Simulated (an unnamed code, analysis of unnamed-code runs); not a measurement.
**Formation energy and levels of the vacancy V_Na in Na2WO4 (Fd-3m)**

Wanted: the transition levels of a vacancy in Na2WO4 (Fd-3m), from a cell of 56 host atoms with 1 Na taken out.

Calculated with the unnamed code; place-levels on PBEsol runs: charge-transition levels and formation energies with image-charge correction and potential alignment at the atomic sites.

### 1. The structure

The cell holds 55 atoms: 15 Na, 8 W and 32 O. Its edges and angles: a = 9.109 Å, b = 9.109 Å, c = 9.109 Å, α = 90.0°, β = 90.0°, γ = 90.0°. It derives from Na2WO4 (space group Fd-3m). Nearest the centre at fractional (0.875, 0.375, 0.625): O46 at 2.39 Å, O38 at 2.39 Å, O27 at 2.39 Å, O42 at 2.39 Å, O54 at 2.39 Å, O28 at 2.39 Å, Na3 at 3.22 Å, Na14 at 3.22 Å.

Screening for the image-charge correction: ε∞ = 2.87, ε0 = 6.09, from a response run on this crystal (DFPT, PBEsol) at that run's own cell.

The cell's shortest repeat is 9.1 Å.

### 2. The runs of each charge state

Levels follow from differences of total energies between charge states, each relaxed by itself.

Random displacements of about 0.05 Å break the site symmetry at the start, so that the relaxation can reach a distorted minimum if there is one. Forces are taken at the zone centre alone. The cell holds 1 electron more than the neutral one, with a uniform background that keeps it neutral on the whole.

The sampling was tested on the host first: at the k-points planned (1x1x1 Gamma-centred) its energy lies 0.003 eV an atom from the dense-mesh value, under the bound of 0.02 eV set for this test; that bounds the host's error, not the defect's.

One of the inputs; charge, spin and start change from state to state.

qm1.relax_smeared/input.yaml reads:

```yaml
crystal:
  lattice:
    - [9.1091061, 0.0, 0.0]
    - [0.0, 9.1091061, 0.0]
    - [0.0, 0.0, 9.1091061]
  atoms:
    - { symbol: Na, position: [0.125, 0.375, 0.375] }
    - { symbol: Na, position: [0.125, 0.875, 0.875] }
    - { symbol: Na, position: [0.625, 0.375, 0.875] }
    - { symbol: Na, position: [0.625, 0.875, 0.375] }
[... 3 atom lines left out ...]
    - { symbol: Na, position: [0.875, 0.625, 0.375] }
    - { symbol: Na, position: [0.375, 0.375, 0.125] }
[... 4 atom lines left out ...]
    - { symbol: Na, position: [0.125, 0.625, 0.625] }
    - { symbol: Na, position: [0.625, 0.125, 0.625] }
[... 1 atom line left out ...]
    - { symbol: W, position: [0.25, 0.25, 0.75] }
[... 1 atom line left out ...]
    - { symbol: W, position: [0.75, 0.25, 0.25] }
    - { symbol: W, position: [0.75, 0.75, 0.75] }
    - { symbol: W, position: [0.0, 0.0, 0.5] }
    - { symbol: W, position: [0.0, 0.5, 0.0] }
[... 1 atom line left out ...]
    - { symbol: W, position: [0.5, 0.5, 0.5] }
[... 3 atom lines left out ...]
    - { symbol: O, position: [0.86328797, 0.63671203, 0.63671203] }
    - { symbol: O, position: [0.13671203, 0.36328797, 0.63671203] }
[... 5 atom lines left out ...]
    - { symbol: O, position: [0.63671203, 0.13671203, 0.36328797] }
[... 3 atom lines left out ...]
    - { symbol: O, position: [0.86328797, 0.36328797, 0.36328797] }
[... 3 atom lines left out ...]
    - { symbol: O, position: [0.88671203, 0.11328797, 0.61328797] }
[... 3 atom lines left out ...]
    - { symbol: O, position: [0.61328797, 0.38671203, 0.61328797] }
[... 1 atom line left out ...]
    - { symbol: O, position: [0.11328797, 0.11328797, 0.38671203] }
[... 5 atom lines left out ...]
    - { symbol: O, position: [0.88671203, 0.38671203, 0.88671203] }
    - { symbol: O, position: [0.88671203, 0.88671203, 0.38671203] }
  supercell: [1, 1, 1]
  defects: [{ vacancy: 10 }]
total_charge: -1
basis:
  ecutwfc: 420
  xc_grid: 2
hamiltonian:
  xc: pbesol
kpoints:
  mp_grid: { grid: [1, 1, 1] }
scf:
  occupations: { method: fermi_dirac, width: 0.01 }
  max_iter: 100
output:
  forces: true
  charged_corrections: { epsilon: 2.87, static_epsilon: 6.09 }
relax:
  f_tol: 0.01
  max_steps: 80
  random_displacement: { amplitude: 0.05, seed: 202 }
checkpoint:
  write: "../qm1.relax_smeared.run"
  compress: false
  write_wavefunctions: true
  write_every: 100000
```

Launch:

```sh
$ dft run input.yaml --threads 4 --pin off --max-ram 7536MiB --backend cpu --events-out ev --progress --plain --runs-dir out
```

The run of this state that the levels use, under PBEsol:

qm1.point/input.yaml reads:

```yaml
crystal:
  checkpoint: "../qm1.relax_smeared.run"
  host: checkpoint
total_charge: -1
basis:
  ecutwfc: 420
  xc_grid: 2
hamiltonian:
  xc: pbesol
kpoints:
  mp_grid: { grid: [1, 1, 1] }
scf:
  occupations: { method: fermi_dirac, width: 0.01 }
  max_iter: 100
output:
  forces: true
  eigenvalues: true
  charged_corrections:
    epsilon: 2.87
    static_epsilon: 6.09
    defect_position: [0.875, 0.375, 0.625]
  eigenstates: { localisation: true }
  populations: true
  band_densities: [{ bands: [v1, v1] }, { bands: [c1, c1] }]
  write_density: true
  write_potential: true
  volumetric_format: npy
checkpoint:
  read: "../qm1.relax_smeared.run"
  write: "../qm1.point.run"
  compress: false
  write_wavefunctions: false
  write_every: 100000
```

Relaxations under PBEsol at the zone centre alone; times on 4 threads of Arm Neoverse V1, shared host:

```csv
charge,moment (μB),occupations,outcome,steps,largest displacement against the far atoms (Å),time
−1,0,fermi-dirac,converged,5,0.14,24 s
0,1,fermi-dirac,converged,5,0.14,74 s
```

Single points under PBEsol at the zone centre alone; times on 4 threads of Arm Neoverse V1, shared host:

```csv
charge,moment (μB),occupations,outcome,time
−1,0,fermi-dirac,converged,4.4 s
0,1,fermi-dirac,converged,16 s
```

Distances (Å) from the ideal centre to the nearest atoms after relaxation with PBEsol:

```csv
charge,moment (μB),1.,2.,3.,4.,5.,6.
−1,0,O 2.51,O 2.52,O 2.52,O 2.52,O 2.52,O 2.53
0,1,O 2.51,O 2.51,O 2.52,O 2.52,O 2.52,O 2.52
```

### 3. Levels against the band edges, PBEsol

A charged cell interacts with its images and the background, and its potential has another zero than the host's. place-levels removes the first by a point-charge model, screened by the static dielectric constant since the ions have relaxed around the charge, and the second by comparing potentials at atoms far from the defect.

The host is a run of the defect-free crystal in the same cutoffs, grids and k-points, so that basis and sampling errors cancel in part in the differences. Its band edges come from a run of the primitive cell that searches the zone for them. Chemical potentials are energies per atom of Na (bcc), run with the same functional and cutoff.

levels.point.yaml reads:

```yaml
host:
  run: host.point.run
  levels_from: { run: edges.point.run }
states: [qm1.point.run, q0_M1.point.run]
geometry_from:
  qm1.point.run: qm1.relax_smeared.run
  q0_M1.point.run: q0_M1.relax_smeared.run
  host.point.run: host.relax.run
chemical_potentials:
  Na:
    energy: -1475.868162
    dataset: "<sha256 of the dataset>"
epsilon: 2.87
static_epsilon: 6.09
vertical:
  - { from: qm1.point.run, to: qm1.point_neutral.run }
```

Launch:

```sh
$ dft place-levels levels.point.yaml -- --threads 4 --pin off --max-ram 7536MiB
```

Numbers of over 12 decimals in the logs are rounded to 6 here.

What it wrote:

```text
[... repeated set-up lines and file paths are left out, and long positions are rounded to six places ...]
(0/-1) 0.311 eV above the valence edge, 4.668 eV under the conduction edge
formation energy of charge 0: +5.012 eV with the Fermi level at the valence edge
formation energy of charge -1: +5.324 eV with the Fermi level at the valence edge
vertical -1 to 0: no energy, since no alignment is typed
  the change from vertical[0].from (qm1.point.run) to vertical[0].to (qm1.point_neutral.run): by its potential at epsilon 2.87 it stands at 0.876 0.374 0.624, with an rms radius of about 6.1 Å (3.5 3.5 3.5 Å across the planes of the cell's vectors); [...]
  edges by pbesol of host.levels_from (edges.point.run), its mesh sampled to repeats of 32.21 Å (the valence edge -0.005 eV and the conduction edge -0.003 eV from those of the host's own run), gap 4.979 eV; the host is sampled to repeats of 9.11 Å
  the defect's cells are sampled to repeats of 9.11 Å, like sampling
  charge 0: +0.000 eV for its dipole among its images, +0.000 omitted
  states[1] (q0_M1.point.run): levels filled in part (TS 0.016 eV): its energy is of no whole electron's
  charge -1: -122167.4781 eV with its correction of +0.486 eV, at epsilon 6.09, aligned at sites: -0.1178 eV, mean over 29 atomic sites at or beyond 4.55 Å from the defect at [0.8750, 0.3750, 0.6250], with -0.000000 for the charge's moments and without [...]
  of states[1] (q0_M1.point.run): its only k-point is the zone centre, where a defect's energies can be off by tenths of an eV or more: see "From the zone centre to a mesh" in the quickstart; stability_check_not_made; [...]
  of states[0] (qm1.point.run): it parts from the run at its places by a charge that spreads by about 3.5 Å along one vector (1.6 Å or more is wide), by its potential at epsilon 2.87, taken for that of held ions (one typed too small widens it), where the cell [...]
  of vertical[0].from (qm1.point.run): its only k-point is the zone centre, where a defect's energies can be off by tenths of an eV or more: see "From the zone centre to a mesh" in the quickstart; [...]
  vertical[0].to (qm1.point_neutral.run): levels filled in part (TS 0.017 eV): its energy is of no whole electron's
  of vertical[0].to (qm1.point_neutral.run): its only k-point is the zone centre, where a defect's energies can be off by tenths of an eV or more: see "From the zone centre to a mesh" in the quickstart; seeded_moment_not_kept; stability_check_not_made
```

Run time: 0.23 s. Hardware: 4 threads of Arm Neoverse V1, shared host.

Levels between the charges placed, in eV above the valence top:

```csv
,gap (eV),(0/−1)
PBEsol,4.98,0.31
```

Corrections by state:

```csv
charge,moment (μB),image terms and alignment (eV),band filling (eV),ε used,"over the lowest of its charge, as the program ranks them, band filling apart (eV)"
0,1.0,0.000,-,-,0.000
−1,0.0,0.486,-,6.09,0.000
```

The charged structures listed were also run neutral, and place-levels reads from each pair, by the potential or the spins, how wide the charge is by which they differ; that can be the carrier of either run.

```csv
charge,rms radius (Å),spread where it is widest against the cell (Å),wide from (Å),reading
−1,6.1,3.50,1.58,wide
```

The neutral runs of these pairs need not share the spin of the lowest neutral state, and very wide values only mean spread over the cell.

From the program's caveats on the states, each cut to its opening words:

- charge 0 (1 μB), −1: its only k-point is the zone centre, where a defect's energies can be off by tenths of an eV or more
- charge 0 (1 μB): flagged: stability check not made
- charge −1: it parts from the run at its places by a charge that spreads by about 3.5 Å along one vector (1.6 Å or more is wide), by its potential at epsilon 2.87, taken [...]

Chemical potentials of the elements' reference phases, run alike. Formation energy by charge state (elemental references; gap 4.98 eV):

```csv
charge,at valence top (eV),at conduction bottom (eV),correction included (eV)
0,5.01,5.01,0.00
−1,5.32,0.34,0.49
```

```csv
Fermi level (eV),lowest formation energy (eV)
0.00,5.01
0.45,4.87
0.90,4.42
1.36,3.97
1.81,3.51
2.26,3.06
2.72,2.61
3.17,2.15
3.62,1.70
4.07,1.25
4.53,0.80
4.98,0.34
```

### 4. Outcome

* gap of the host: 4.98 eV (PBEsol)
* level (0/minus 1): 0.31 eV above the valence top
* lowest of the charges placed, just above the valence top (0.02 eV): 0
* lowest of the charges placed, just below the conduction bottom (0.02 eV): −1
* lowest formation energy at mid-gap of the charges run, elemental references: 2.83 eV

Of the charges placed (−1 and 0), the lowest changes at 0.31 eV (0/−1) above the valence top, in a gap of 4.98 eV. (0/−1) lies nearer to a band edge than the share of the finite-size correction in it (0.49 eV), and that correction holds for a localised charge alone. Charges above 0 and below −1 were not placed, so these runs say nothing of levels that involve them. States placed: 0 at 1 μB; −1 at 0 μB. Other spin states or structures, where not listed, weren't placed. Keep in mind: sampling at the zone centre alone can move energies of charged and open-shell states by tenths of an eV or more in cells of this size; PBEsol makes the gap too small and tends to spread out bound carriers; where a gas molecule sets a chemical potential or the host's formation energy, its binding is uncorrected; spin–orbit coupling, which can matter with heavy atoms, is left out.

[Logs are printed without paths, hosts, clocks, repeated set-up lines and the standing remarks that a program may print on its own settings, such as how far it seeks lower states.]

[Hosts, paths, dates, database ids (printed as entryN), source tags and the programs' standing remarks are cut or masked in the printed files.]

[Where a table of states has a column of steps, it counts the stored structures, which are thinned; the runs took as many ionic steps or more.]

[A defect's name tells the site on which it was built; relaxed atoms can leave that site.]

[For some hosts the program warned that the k-mesh of the response run may be too coarse for force constants and the static dielectric constant; such warnings are not shown here.]
